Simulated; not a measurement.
Planning a run of the program on KNbO3 (Amm2). The input:

```yaml
crystal:
  lattice:
    - [3.971, 0.0, 0.0]
    - [0.0, 2.8485, 2.86]
    - [0.0, -2.8485, 2.86]
  atoms:
    - { symbol: K, position: [0.5, 0.5108966828, 0.5108966828] }
    - { symbol: Nb, position: [0.0, -0.0002492975, -0.0002492975] }
    - { symbol: O, position: [0.5, 0.0333973581, 0.0333973581] }
    - { symbol: O, position: [0.0, 0.5347895256, 0.0291657309] }
    - { symbol: O, position: [0.0, 0.0291657309, 0.5347895256] }
kpoints:
  mp_grid: { grid: [4, 4, 4] }
hamiltonian:
  xc: lda
scf:
  occupations: { method: fixed }
gw:
  n_empty_bands: 512
  ecut_chi: 230.0
  qp_bands: [v2, c2]
  qp_kpoints: band_edges
  screening: { model: contour_deformation }
```

```sh
dft run input.yaml --threads 3 --pin off --max-ram 92160MiB --backend cuda --events-out ev --progress --plain --runs-dir out --devices 1 --max-vram 13GiB  # rebuilt from the run's record
```

Q: Estimate wall time and host memory on 1 × NVIDIA H100 80GB HBM3 (shared by 6 runs) with 3 threads of AMD EPYC 7R13 (Zen 3), shared host.

It took 39 s; on shared hardware allow 19 s to 78 s. Peak host memory was 2.2 GiB. The sizes that set the cost: 1277 plane waves a state, 21 irreducible k points, 532 bands summed, 489 plane waves in the screening and 8 SCF cycles.

The screening grows as filled bands × empty bands × pairs of k points, times the square of the screening basis for the matrix.

[Paths, hosts, dates, memory and timing lines, banners, echoed tables and standing remarks are left out of the program output.]

[Logs are printed without paths, hosts, clocks, repeated set-up lines and the standing remarks that a program may print on its own settings, such as how far it seeks lower states.]

[Runs of the session that timed out or met a known fault of the program may be left out.]

[Cells called generated may have been cut or substituted from an entry of the Crystallography Open Database or the Materials Project.]

[Hosts, paths, dates, database ids (printed as entryN), source tags and the programs' standing remarks are cut or masked in the printed files.]
